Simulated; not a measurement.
In doubt: one-shot GW on d or f shells is unsure, so the values of those runs are not to be relied on.

Rows from a G0W0 calculation on Cu2O (Cuprite) (G0W0 on LDA, plane waves, PAW; 4×4×4 mesh, 322 empty bands, screening to 150 eV), in eV. Spin-orbit coupling is left out.

The database entry behind the starting cell differs from later determinations by our own check (0.1 to 0.3 % short, probably kX units), so it need not match the best structure at ambient conditions.

| row | Σx | Σc | Vxc | Z |
| --- | --- | --- | --- | --- |
| A | -31.04 | -1.56 | -33.43 | 0.68 |
| B | -6.93 | -3.63 | -10.84 | 0.77 |
| C | -41.04 | 6.29 | -34.72 | 0.66 |

**Question.** Which rows are filled states and which are empty ones, and how can one tell?

Filled: C. Empty: A and B. The sign of Σc tells: for a filled state bare exchange, which holds its interaction with itself, lies below Vxc (Σx − Vxc is -6.3 eV or lower here) and screening gives part back as a positive Σc. For an empty state Σx lies above Vxc (+2.4 eV or more) and the Coulomb hole leaves Σc negative.

Run time: 13 s on 1 × NVIDIA H100 80GB HBM3 (shared by up to 3 runs) with 3 threads of AMD EPYC 7R13 (Zen 3), shared host (G0W0, LDA, Cu2O, 6 atoms, k-mesh 4×4×4, cutoff 420 eV, 322 empty bands, screening cutoff 150 eV, contour deformation).

[Runs of the session that timed out or met a known fault of the program may be left out.]

[Cells called generated may have been cut or substituted from an entry of the Crystallography Open Database or the Materials Project.]

[Hosts, paths, dates, database ids (printed as entryN), source tags and the programs' standing remarks are cut or masked in the printed files.]
